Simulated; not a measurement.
**Cost against accuracy in the optics of Ag2O**

How far do the settings move the optical read-outs of Ag2O? The cell comes from an older database entry, whose edges can differ from later determinations, mostly by under a per cent.

Main program and level: unnamed code; DFT, PBE, plane-wave PAW, default files, scalar-relativistic, independent-particle optical response without local fields.

Report form: the programs' logs are mostly left out.

The database entry behind the starting cell is an old determination (1922), so it need not match the best structure at ambient conditions.

## 1. The structure

Symmetry: Pn-3m, No. 224, cubic system. The conventional cell has a = 4.718 Å, b = 4.718 Å, c = 4.718 Å, α = 90.00°, β = 90.00°, γ = 90.00°. Nearest to Ag lie 2 O at 2.04 Å. Nearest to O lie 4 Ag at 2.04 Å. Farther neighbours and most contacts between anions are not listed.

Coordinates:

```cif
data_structure
_symmetry_space_group_name_H-M 'P 1'
_symmetry_Int_Tables_number 1
_cell_length_a 4.7180
_cell_length_b 4.7180
_cell_length_c 4.7180
_cell_angle_alpha 90.000
_cell_angle_beta 90.000
_cell_angle_gamma 90.000
_cell_volume 105.02
loop_
_atom_site_label
_atom_site_type_symbol
_atom_site_fract_x
_atom_site_fract_y
_atom_site_fract_z
_atom_site_occupancy
Ag1 Ag 0.75000 0.25000 0.75000 1
Ag2 Ag 0.75000 0.75000 0.25000 1
Ag3 Ag 0.25000 0.75000 0.75000 1
Ag4 Ag 0.25000 0.25000 0.25000 1
O5 O 0.50000 0.50000 0.50000 1
O6 O 0.00000 0.00000 0.00000 1
```

## 2. Spectrum

The spectrum is a sum over vertical transitions between filled and empty bands at the fixed density, so many empty bands are needed.

Input file input.yaml:

```yaml
crystal:
  lattice:
    - [4.718, 0.0, 0.0]
    - [0.0, 4.718, 0.0]
    - [0.0, 0.0, 4.718]
  atoms:
    - { symbol: Ag, position: [0.75, 0.25, 0.75] }
    - { symbol: Ag, position: [0.75, 0.75, 0.25] }
    - { symbol: Ag, position: [0.25, 0.75, 0.75] }
    - { symbol: Ag, position: [0.25, 0.25, 0.25] }
    - { symbol: O, position: [0.5, 0.5, 0.5] }
    - { symbol: O, position: [0.0, 0.0, 0.0] }
kpoints:
  mp_grid: { grid: [5, 5, 5] }
scf:
  occupations: { method: fermi_dirac, width: 0.05 }
hamiltonian:
  xc: pbe
  pseudopotentials: { kind: paw }
output:
  optics:
    e_range: [0, 20]
    de: 0.05
    sigma: 0.1
    drude_damping: 0.03
    nscf_kmesh: { grid: [6, 6, 6] }
    bands: { spectra_wanted_up_to: 20 }
```

The run is started by

```
dft run input.yaml --threads 4 --pin off --max-ram 8192MiB --backend cpu --events-out ev --progress --plain --runs-dir out
```

It took 38 s on 4 threads of Intel Xeon Platinum 8488C (Sapphire Rapids), shared host; peak memory 1.4 GiB.

This step gave:

- main peak of the optical conductivity above 1 eV, first axis: 3.272 eV
- Drude plasma energy, first axis: 0.4111 eV
- bands summed: 101
- spectra valid up to: 32.93 eV
- program's estimate of the k-sum error in Im epsilon: 0.05 %
- electrons in the f-sum: 42.89

The Im ε, any direction has structure finer than the step of the table below, so its rows give means over 0.5 eV, whole bins alone (the curve runs from 0.3 to 20 eV). Peaks (eV: height): 3.25: 15.7, 4.30: 10.6.

Im ε, any direction against photon energy; means over each step:

photon energy (eV), Im ε, any direction and a bar:
```
      1.0        0.0 
      1.5        0.1 
      2.0        0.8 ##
      2.5        3.1 ########
      3.0       10.0 #########################
      3.5       12.1 ##############################
      4.0        8.4 #####################
      4.5        8.1 ####################
      5.0        5.1 #############
      5.5        4.8 ############
      6.0        3.8 #########
      6.5        3.4 ########
      7.0        3.5 #########
      7.5        2.9 #######
      8.0        2.4 ######
      8.5        2.0 #####
      9.0        1.8 ####
      9.5        1.8 ####
     10.0        1.8 ####
     10.5        1.5 ####
     11.0        1.6 ####
     11.5        1.6 ####
     12.0        1.5 ####
     12.5        1.3 ###
     13.0        1.3 ###
     13.5        1.2 ###
     14.0        1.1 ###
     14.5        1.1 ###
     15.0        1.3 ###
     15.5        1.4 ###
     16.0        1.4 ###
     16.5        1.3 ###
     17.0        1.3 ###
     17.5        1.3 ###
     18.0        1.2 ###
     18.5        1.0 ##
     19.0        0.8 ##
     19.5        0.8 ##
```

## 3. Functional LDA

Another local or semilocal functional on the same cell shows how much of the result is the choice of functional.

This step: DFT, LDA, plane-wave PAW, default files, scalar-relativistic, independent-particle optical response without local fields.

input.yaml, as its differences from that of step 2:

```diff
@@ -17,3 +17,3 @@
 hamiltonian:
-  xc: pbe
+  xc: lda
   pseudopotentials: { kind: paw }
```

Run time: 37 s. Hardware: 4 threads; peak memory 1.5 GiB; 2.4 min of CPU time.

Read-outs, printed or worked out from the files:

- main peak of the optical conductivity above 1 eV, first axis: 3.194 eV
- Drude plasma energy, first axis: 0.4446 eV
- bands summed: 102
- spectra valid up to: 32.99 eV
- electrons in the f-sum: 43.71

The Im ε has structure finer than the step of the table below, so its rows give means over 0.5 eV, whole bins alone (the curve runs from 0.3 to 20 eV). Peaks (eV: height): base run 3.25: 15.7, 4.30: 10.6; functional LDA 3.20: 16.0, 4.25: 10.9.

The runs together. Table of Im ε by photon energy; means over each step:

```csv
photon energy (eV),base run,functional LDA
1.0,0.0351,0.0324
1.5,0.0666,0.0637
2.0,0.805,1.24
2.5,3.14,3.79
3.0,9.96,11.4
3.5,12.1,11.3
4.0,8.42,9.00
4.5,8.06,7.70
5.0,5.08,5.29
5.5,4.85,4.84
6.0,3.85,3.80
6.5,3.40,3.33
7.0,3.47,3.53
7.5,2.87,2.96
8.0,2.39,2.37
8.5,1.99,2.05
9.0,1.84,1.86
9.5,1.82,1.91
10.0,1.75,1.78
10.5,1.52,1.54
11.0,1.61,1.73
11.5,1.64,1.66
12.0,1.50,1.50
12.5,1.30,1.36
13.0,1.27,1.28
13.5,1.19,1.19
14.0,1.11,1.14
14.5,1.12,1.18
15.0,1.26,1.37
15.5,1.43,1.47
16.0,1.40,1.33
16.5,1.26,1.26
17.0,1.34,1.41
17.5,1.31,1.30
18.0,1.23,1.19
18.5,1.01,0.950
19.0,0.816,0.797
19.5,0.754,0.757
```

The conductivity's main peak above 1 eV goes from 3.27 to 3.19 eV and the Drude plasma energy along the first axis goes from 0.411 to 0.445 eV, at about the same cost.

## 4. Spin-orbit coupling

Spin-orbit coupling splits p, d and f bands, most on heavy atoms, and doubles the states to solve for.

This step: DFT, PBE, plane-wave PAW, default files, with spin-orbit coupling, independent-particle optical response without local fields.

input.yaml, as its differences from that of step 3:

```diff
@@ -17,4 +17,7 @@
 hamiltonian:
-  xc: lda
-  pseudopotentials: { kind: paw }
+  xc: pbe
+  pseudopotentials: { kind: paw_fr }
+magnetization:
+  noncollinear: true
+  spin_orbit: true
 output:
```

Elapsed: 6.3 min, on 4 threads; peak memory 2.9 GiB; 16 min of CPU time.

Read-outs, printed or worked out from the files:

| Item | Value |
| --- | --- |
| main peak of the optical conductivity above 1 eV, first axis | 3.260 eV |
| Drude plasma energy, first axis | 0.4775 eV |
| bands summed | 201 |
| spectra valid up to | 32.73 eV |
| program's estimate of the k-sum error in Im epsilon | 0.37 % |
| electrons in the f-sum | 42.63 |

The Im ε has structure finer than the step of the table below, so its rows give means over 0.5 eV, whole bins alone (the curve runs from 0.3 to 20 eV). Peaks (eV: height): base run 3.25: 15.7, 4.30: 10.6; spin-orbit coupling 3.25: 15.1, 4.30: 10.5.

The runs together. Im ε against photon energy; means over each step:

```csv
photon energy (eV),base run,spin-orbit coupling
1.0,0.0351,0.0492
1.5,0.0666,0.0783
2.0,0.805,0.870
2.5,3.14,3.34
3.0,9.96,10.3
3.5,12.1,11.8
4.0,8.42,8.43
4.5,8.06,7.98
5.0,5.08,5.12
5.5,4.85,4.78
6.0,3.85,3.87
6.5,3.40,3.36
7.0,3.47,3.41
7.5,2.87,2.90
8.0,2.39,2.41
8.5,1.99,2.00
9.0,1.84,1.85
9.5,1.82,1.82
10.0,1.75,1.75
10.5,1.52,1.54
11.0,1.61,1.64
11.5,1.64,1.61
12.0,1.50,1.50
12.5,1.30,1.33
13.0,1.27,1.25
13.5,1.19,1.18
14.0,1.11,1.13
14.5,1.12,1.13
15.0,1.26,1.28
15.5,1.43,1.42
16.0,1.40,1.37
16.5,1.26,1.29
17.0,1.34,1.32
17.5,1.31,1.32
18.0,1.23,1.20
18.5,1.01,1.01
19.0,0.816,0.828
19.5,0.754,0.760
```

The conductivity's main peak above 1 eV goes from 3.27 to 3.26 eV and the Drude plasma energy along the first axis goes from 0.411 to 0.478 eV, at 10 times the base run's time.

## 5. Cost and result

Times are for 4 threads of Intel Xeon Platinum 8488C (Sapphire Rapids), shared host. The series side by side:

```csv
no.,run,"Drude plasma energy, first axis (eV)","main peak of the optical conductivity above 1 eV, first axis (eV)",time,memory (GiB)
1,spectrum,0.4111,3.272,38 s,1.4
2,functional LDA,0.4446,3.194,37 s,1.5
3,spin-orbit coupling,0.4775,3.260,6.3 min,2.9
```

## 6. Summary of results

```
main peak of the optical conductivity above 1 eV, first axis : 3.27 eV
Drude plasma energy, first axis                              : 0.411 eV
```

In words: The Drude plasma energy along the first axis moves most in “spin-orbit coupling” (+16 %) and “functional LDA” (+8 %). Along x the bare Drude plasma energy is 0.4 eV; Re ε first rises through zero at 0.15 eV, far lower, because interband transitions screen the carriers. Im ε is 3.6 there, so the loss peak at that energy is weak. Across the runs of step 5 the Drude plasma energy, first axis runs from 0.411 eV (spectrum) to 0.478 eV (spin-orbit coupling), while the wall time spans a factor of 10. In the base run ε includes the program's bounded estimate of what the bands above those summed add. The carriers' damping of 0.03 eV is typed, not computed; at 0.8 eV the carriers give 28 % of Im ε along the first axis; the rest comes from the sum over bands, which at low energy also holds close bands and the noise of the mesh. The run has no spin polarisation; magnetic order or correlation, untested here, could change the spectrum. The gap is so small that the smearing puts carriers across it; at a true gap they would be absent, and excitons are missing too. The Fermi-Dirac width of 0.05 eV acts as an electron temperature of 580 K in the carriers' term.

[Logs are printed without paths, hosts, clocks, repeated set-up lines and the standing remarks that a program may print on its own settings, such as how far it seeks lower states.]

[Hosts, paths, dates, database ids (printed as entryN), source tags and the programs' standing remarks are cut or masked in the printed files.]
